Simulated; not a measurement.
Computed results, one entry a study.

## CoGe: which magnetic order is lowest

Symmetry: P2_13, No. 198, cubic system. Conventional cell: a = 4.579 Å, b = 4.579 Å, c = 4.579 Å, α = 90.00°, β = 90.00°, γ = 90.00°. Nearest to Co lie 7 Ge at 2.36 to 2.57 Å. Ge has 7 Co at 2.36 to 2.57 Å nearest. Farther neighbours are not listed.

| Property | Result |
| --- | --- |
| method | PBE; plane-wave spin-polarised DFT, collinear, PAW, self-consistent single point; PAW set soft_1 (and 1 further level or step) |
| program | unnamed code |
| settings of one run | cutoff 420 eV, 8×8×8 k-mesh, Fermi-Dirac occupations, smearing width 0.05 eV, search for lower states off, start orbitals atoms, PAW set soft 1 |
| cost | 3 runs, 3.6 min in all on 4 threads of Arm Neoverse V2, shared host (the runs of this entry) |
| notes | The program’s warnings: seeded moment not kept. Functional: PBE. The cell is a computed entry of a database, at its computed volume; whether it is the phase that this substance takes at low temperature was not checked, so the results belong to this structure alone. The program’s own search for lower states was off in the run that this rests on. |
| lowest state found | non-magnetic |
| starts that kept a moment | 0 of 3 |

None of the 3 starts keeps a moment, so these runs find no magnetism at this level; orders in larger cells may still exist. The runs' energies spread over under 0.001 meV an atom.

[Hosts, paths, dates, database ids (printed as entryN), source tags and the programs' standing remarks are cut or masked in the printed files.]

[Where a cell is said to come from a database of computed structures, the database is the Materials Project.]
